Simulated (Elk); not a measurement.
## Dielectric function and optical constants of TiSe2

Aim: the dielectric function of TiSe2, and the optical constants that follow from it. The cell comes from an older database entry, whose edges can differ from later determinations, mostly by under a per cent.

Calculated with Elk 11.2.3 (patched build); DFT, PBE, all-electron APW+lo, Dirac cores, scalar-relativistic bands, independent-particle optical response without local fields.

### Step 1. The starting structure

Symmetry: P-3m1, No. 164, trigonal system. The conventional cell has a = 3.536 Å, b = 3.536 Å, c = 6.004 Å, α = 90.00°, β = 90.00°, γ = 120.00°. Nearest to Se lie 3 Ti at 2.55 Å. Nearest to Ti lie 6 Se at 2.55 Å. Farther neighbours and most contacts between anions are not listed.

### Step 2. Ground state

First the ground state: is it a metal or has it a gap?

This step: DFT, PBE, all-electron APW+lo, Dirac cores, scalar-relativistic bands, ground state (Elk 11.2.3 (patched build)).

Contents of elk.in:

```
tasks
  0
  120

xctype
  20

nempty
  14

lorbcnd
  .true.

rgkmax
  7.0

swidth
  0.0018375

maxscl
  100

epsengy
  1e-05

sppath
  './'

avec
  6.682071576697 0.000000000000 0.000000000000
  -3.341035788348 5.786843735325 0.000000000000
  0.000000000000 0.000000000000 11.345915652253

atoms
  2
  'Se.in'
  2
  0.666666666667 0.333333333333 0.744800000000   0.000 0.000 0.000
  0.333333333333 0.666666666667 0.255200000000   0.000 0.000 0.000
  'Ti.in'
  1
  0.000000000000 0.000000000000 0.000000000000   0.000 0.000 0.000

ngridk
  10 10 5
```

The run is started by

```sh
$ OMP_NUM_THREADS=4 elk
```

Numbers of over 12 decimals in the logs are rounded to 6 here.

The program printed:

```text
┌─────────────────────────┐
│ Elk code version 11.2.3 │
└─────────────────────────┘

All units are atomic (Hartree, Bohr, etc.)

┌─────────────────────────────────────────────────┐
│ Ground-state run starting from atomic densities │
└─────────────────────────────────────────────────┘

Lattice vectors :
   6.682071577       0.000000000       0.000000000
  -3.341035788       5.786843735       0.000000000
   0.000000000       0.000000000       11.34591565

Reciprocal lattice vectors :
  0.9403049990      0.5428853443      -0.000000000
   0.000000000       1.085770689       0.000000000
   0.000000000      -0.000000000      0.5537838901

Unit cell volume      :    438.7250469
Brillouin zone volume :   0.5653887673

Muffin-tin inner radius fraction :   0.1000000000E-01

Nuclei treated as point charges

Species : 1 (Se)
 parameters loaded from : Se.in
 name : selenium
 nuclear charge    :   -34.00000000
 electronic charge :    34.00000000
 atomic mass :    143935.2749
 muffin-tin radius :    2.386801772
 number of radial points in muffin-tin :    993
 inner part over the whole radius :   0.9992284009E-02
 number on inner part of muffin-tin    :    703
 approximate nuclear radius :   0.7785908700E-04
 number of mesh points to nuclear radius :    343
 atomic positions (lattice), magnetic fields (Cartesian) :
  1 :  -0.33333333  0.33333333 -0.25520000    0.00000000  0.00000000  0.00000000
  2 :   0.33333333 -0.33333333  0.25520000    0.00000000  0.00000000  0.00000000

Species : 2 (Ti)
 parameters loaded from : Ti.in
 name : titanium
 nuclear charge    :   -22.00000000
 electronic charge :    22.00000000
 atomic mass :    87256.20317
 muffin-tin radius :    2.386801772
 number of radial points in muffin-tin :    993
 inner part over the whole radius :   0.9846612435E-02
 number on inner part of muffin-tin    :    698
 approximate nuclear radius :   0.6805665174E-04
 number of mesh points to nuclear radius :    325
 atomic positions (lattice), magnetic fields (Cartesian) :
  1 :   0.00000000  0.00000000  0.00000000    0.00000000  0.00000000  0.00000000

Total number of atoms per unit cell :    3
Total muffin-tin volume :    170.8672850
 ratio of muffin-tin to unit cell volume :   0.3894632555

Spin treatment :
 spin-unpolarised

Number of Bravais lattice symmetries :   24
Number of crystal symmetries         :   12
Crystal has inversion symmetry
Real symmetric eigensolver will be used

k-point grid :     10    10     5
k-point offset :    0.000000000       0.000000000       0.000000000
k-point set is reduced with full crystal symmetry group
Total number of k-points :       58

Muffin-tin radius times maximum |G+k| :    7.000000000
 using average radius
Maximum |G+k| for APW functions       :    2.932794873
Maximum (1/2)|G+k|²                   :    4.300642884
Maximum |G| for potential and density :    12.00000000
Constant for pseudocharge density :    7
 order of it for each species :   14  14
 order of it for pair densities of each species (exact exchange by exxq0 0: 14) :   10  10
Radial integration step length :    1

G-vector grid sizes :     27    27    45
Number of G-vectors :    12793

Maximum angular momentum used for
 APW functions            :    8
 outer part of muffin-tin :    6
 inner part of muffin-tin :    2

Total nuclear charge    :   -90.00000000
Total core charge       :    46.00000000
Total valence charge    :    44.00000000
Total excess charge     :    0.000000000
Total electronic charge :    90.00000000

Effective Wigner radius, rₛ :    1.051849900

Number of empty states         :     42
Total number of valence states :     65
Total number of core states    :     46

Conduction state local-orbitals added automatically
Third-order local-orbitals added for an l without core states : F
Total number of local-orbitals :    190

Exchange-correlation functional :     20     0     0
 Perdew-Burke-Ernzerhof, Phys. Rev. Lett. 77, 3865 (1996)
 gradient requirement :    1
 generalised gradient approximation (GGA)

Smearing type :    3
 Fermi-Dirac
Smearing width :   0.1837500000E-02
Effective electronic temperature (K) :    580.2366081

Mixing type :    3
 Broyden mixing, J. Phys. A: Math. Gen. 17, L317 (1984)

Kohn-Sham potential initialised from atomic data

┌──────────────────────────────┐
│ Self-consistent loop started │
└──────────────────────────────┘

┌─────────────────┐
│ Loop number : 1 │
└─────────────────┘

Energies :
 Fermi                       :     0.91917145627002E-01
 sum of occupied eigenvalues :     -3323.1562995788
 electron kinetic            :      5837.3042002791
 core electron kinetic       :      5353.7638821441
 Coulomb                     :     -11334.239258556
 Coulomb potential           :     -8868.5368848667
 nuclear-nuclear             :     -722.44992122581
 electron-nuclear            :     -12370.595489577
 Hartree                     :      1758.8061522475
 Madelung                    :     -6899.9708161222
 xc potential                :     -291.92361499110
 exchange                    :     -213.86517462158
 correlation                 :     -4.306908
 electron entropic           :    -0.16519318427318E-03
 total energy                :     -5715.1073060154

Density of states at Fermi energy :    14.85867537
 (states/Hartree/unit cell)

Estimated indirect band gap :   0.1201752692E-02
 from k-point 43 to k-point 37
Estimated direct band gap   :   0.9413523473E-02
 at k-point 1

Charges :
 core                        :    46.00000000
 valence                     :    44.00000000
 interstitial                :    4.846397099
 muffin-tins (core leakage)
  species : 1 (Se)
   atom 1                    :    32.56128249     (  0.6396328133E-04)
   atom 2                    :    32.56128249     (  0.6396328133E-04)
  species : 2 (Ti)
   atom 1                    :    20.03103791     ( -0.2200039209E-06)
 total in muffin-tins        :    85.15360290
 total calculated charge     :    89.99914819
 total charge                :    90.00000000
 error                       :   0.8518050166E-03

┌─────────────────┐
│ Loop number : 2 │
└─────────────────┘

Energies :
 Fermi                       :     0.92675219523798E-01
 sum of occupied eigenvalues :     -3323.0774403339
 electron kinetic            :      5837.2871403225
 core electron kinetic       :      5353.7319898630
 Coulomb                     :     -11334.260179621
 Coulomb potential           :     -8868.5248601329
 nuclear-nuclear             :     -722.44992122581
 electron-nuclear            :     -12370.650941343
 Hartree                     :      1758.8406829483
 Madelung                    :     -6899.9977495545
 xc potential                :     -291.83972052362
 exchange                    :     -213.86869679984
 correlation                 :     -4.306964
 electron entropic           :    -0.16869678114300E-03
 total energy                :     -5715.1488692922

Density of states at Fermi energy :    15.11669310
 (states/Hartree/unit cell)

Estimated indirect band gap :   0.1820222481E-02
 from k-point 43 to k-point 37
Estimated direct band gap   :   0.9431966780E-02
 at k-point 1

Charges :
 core                        :    46.00000000
 valence                     :    44.00000000
 interstitial                :    4.844332400
 muffin-tins (core leakage)
  species : 1 (Se)
   atom 1                    :    32.55644965     (  0.6396861131E-04)
   atom 2                    :    32.55644965     (  0.6396861131E-04)
  species : 2 (Ti)
   atom 1                    :    20.04276831     ( -0.2200049138E-06)
 total in muffin-tins        :    85.15566760
 total calculated charge     :    89.99914819
 total charge                :    90.00000000
 error                       :   0.8518057977E-03

RMS change in Kohn-Sham potential (target) :   0.2354307853     (  0.1000000000E-05)
Absolute change in total energy (target)   :   0.4156327683E-01 (  0.1000000000E-04)

[... 14 loops left out ...]

┌──────────────────┐
│ Loop number : 17 │
└──────────────────┘

Energies :
 Fermi                       :     0.202156
 sum of occupied eigenvalues :     -3312.8680178067
 electron kinetic            :      5838.6932257797
 core electron kinetic       :      5353.1321850110
 Coulomb                     :     -11334.799793920
 Coulomb potential           :     -8867.6978712332
 nuclear-nuclear             :     -722.44992122581
 electron-nuclear            :     -12372.542199200
 Hartree                     :      1760.1923265055
 Madelung                    :     -6900.9508583035
 xc potential                :     -283.86337235317
 exchange                    :     -213.99561395044
 correlation                 :     -4.306009
 electron entropic           :    -0.21829119207546E-03
 total energy                :     -5714.4084097325

Density of states at Fermi energy :    18.45668948
 (states/Hartree/unit cell)

Estimated indirect band gap :   0.4074289095E-02
 from k-point 43 to k-point 21
Estimated direct band gap   :   0.1155507512E-01
 at k-point 2

Charges :
 core                        :    46.00000000
 valence                     :    44.00000000
 interstitial                :    4.723700877
 muffin-tins (core leakage)
  species : 1 (Se)
   atom 1                    :    32.49539653     (  0.6366163620E-04)
   atom 2                    :    32.49539653     (  0.6366163620E-04)
  species : 2 (Ti)
   atom 1                    :    20.28550607     ( -0.2200234572E-06)
 total in muffin-tins        :    85.27629912
 total calculated charge     :    89.99913735
 total charge                :    90.00000000
 error                       :   0.8626489703E-03

RMS change in Kohn-Sham potential (target) :   0.3241314221E-07 (  0.1000000000E-05)
Absolute change in total energy (target)   :   0.5763816262E-05 (  0.1000000000E-04)

Convergence targets achieved

┌──────────────────┐
│ Loop number : 18 │
└──────────────────┘

Energies :
 Fermi                       :     0.202156
 sum of occupied eigenvalues :     -3312.8680174845
 electron kinetic            :      5838.6932261520
 core electron kinetic       :      5353.1321851300
 Coulomb                     :     -11334.799794003
 Coulomb potential           :     -8867.6978711297
 nuclear-nuclear             :     -722.44992122581
 electron-nuclear            :     -12372.542199343
 Hartree                     :      1760.1923265663
 Madelung                    :     -6900.9508584378
 xc potential                :     -283.86337250675
 exchange                    :     -213.99561395589
 correlation                 :     -4.306009
 electron entropic           :    -0.21829121797330E-03
 total energy                :     -5714.4084094491

Density of states at Fermi energy :    18.45669227
 (states/Hartree/unit cell)

Estimated indirect band gap :   0.4074288814E-02
 from k-point 43 to k-point 21
Estimated direct band gap   :   0.1155507763E-01
 at k-point 2

Charges :
 core                        :    46.00000000
 valence                     :    44.00000000
 interstitial                :    4.723700850
 muffin-tins (core leakage)
  species : 1 (Se)
   atom 1                    :    32.49539652     (  0.6366163513E-04)
   atom 2                    :    32.49539652     (  0.6366163513E-04)
  species : 2 (Ti)
   atom 1                    :    20.28550611     ( -0.2200231428E-06)
 total in muffin-tins        :    85.27629915
 total calculated charge     :    89.99913735
 total charge                :    90.00000000
 error                       :   0.8626490168E-03

┌──────────────────────────────┐
│ Self-consistent loop stopped │
└──────────────────────────────┘

Wrote STATE.OUT
```

The job ended after 36 s (4 threads of Intel Xeon at 2.70GHz, shared host; peak memory 0.17 GiB; 2 min of CPU time).

This step gave:

```
total energy           : -5714 Ha
Fermi energy           : 5.501 eV
DOS at the Fermi level : 0.6783 states/eV/cell
```

There are states at the Fermi level within the smearing, so the occupations stay smeared and the carriers get a Drude term.

### Step 3. Independent particles

The spectrum is a sum over vertical transitions between filled and empty bands at the fixed density, so many empty bands are needed.

This step: DFT, PBE, all-electron APW+lo, Dirac cores, scalar-relativistic bands, independent-particle optical response without local fields (Elk 11.2.3 (patched build)).

Edit elk.in of step 2 so:

```diff
@@ -1,4 +1,10 @@
 tasks
-  0
-  120
+  121
+
+optcomp
+  1 1
+  3 3
+
+intraband
+  .true.
 
@@ -17,9 +23,7 @@
 swidth
-  0.0018375
+  0.0073499
 
-maxscl
-  100
-
-epsengy
-  1e-05
+wplot
+  400 100 0
+  0.0 0.80849
```

The run is started by

```sh
$ OMP_NUM_THREADS=4 elk
```

The program printed:

```text
┌─────────────────────────────────┐
│ Elk code version 11.2.3 started │
└─────────────────────────────────┘

Info(readinput): the functional depends on the density's gradient
 muffin-tin radial points multiplied by    2.00000
 (not where nrmtscf is given)

┌────────────────────┐
│ Current task : 121 │
└────────────────────┘
Info(checkmt): changed muffin-tin radius of species 1 (Se) from   2.4000 to   2.3868
Info(checkmt): changed muffin-tin radius of species 2 (Ti) from   2.4000 to   2.3868

Info(dielectric):
 dielectric tensor written to EPSILON_ij.OUT
 optical conductivity written to SIGMA_ij.OUT
 plasma frequency written to PLASMA_ij.OUT
 for components
  i = 1, j = 1
  i = 3, j = 3

┌──────────────────┐
│ Elk code stopped │
└──────────────────┘
```

The job ended after 4.9 s (4 threads; peak memory 0.04 GiB; 19 s of CPU time).

Numbers from this step:

| Item | Value |
| --- | --- |
| Drude plasma energy, first axis | 2.607 eV |

(Continued in part 2 of 2.)

[Machine, clock and banner lines and Python warnings are left out of the logs.]

[Logs are printed without paths, hosts, clocks, repeated set-up lines and the standing remarks that a program may print on its own settings, such as how far it seeks lower states.]

[Hosts, paths, dates, database ids (printed as entryN), source tags and the programs' standing remarks are cut or masked in the printed files.]
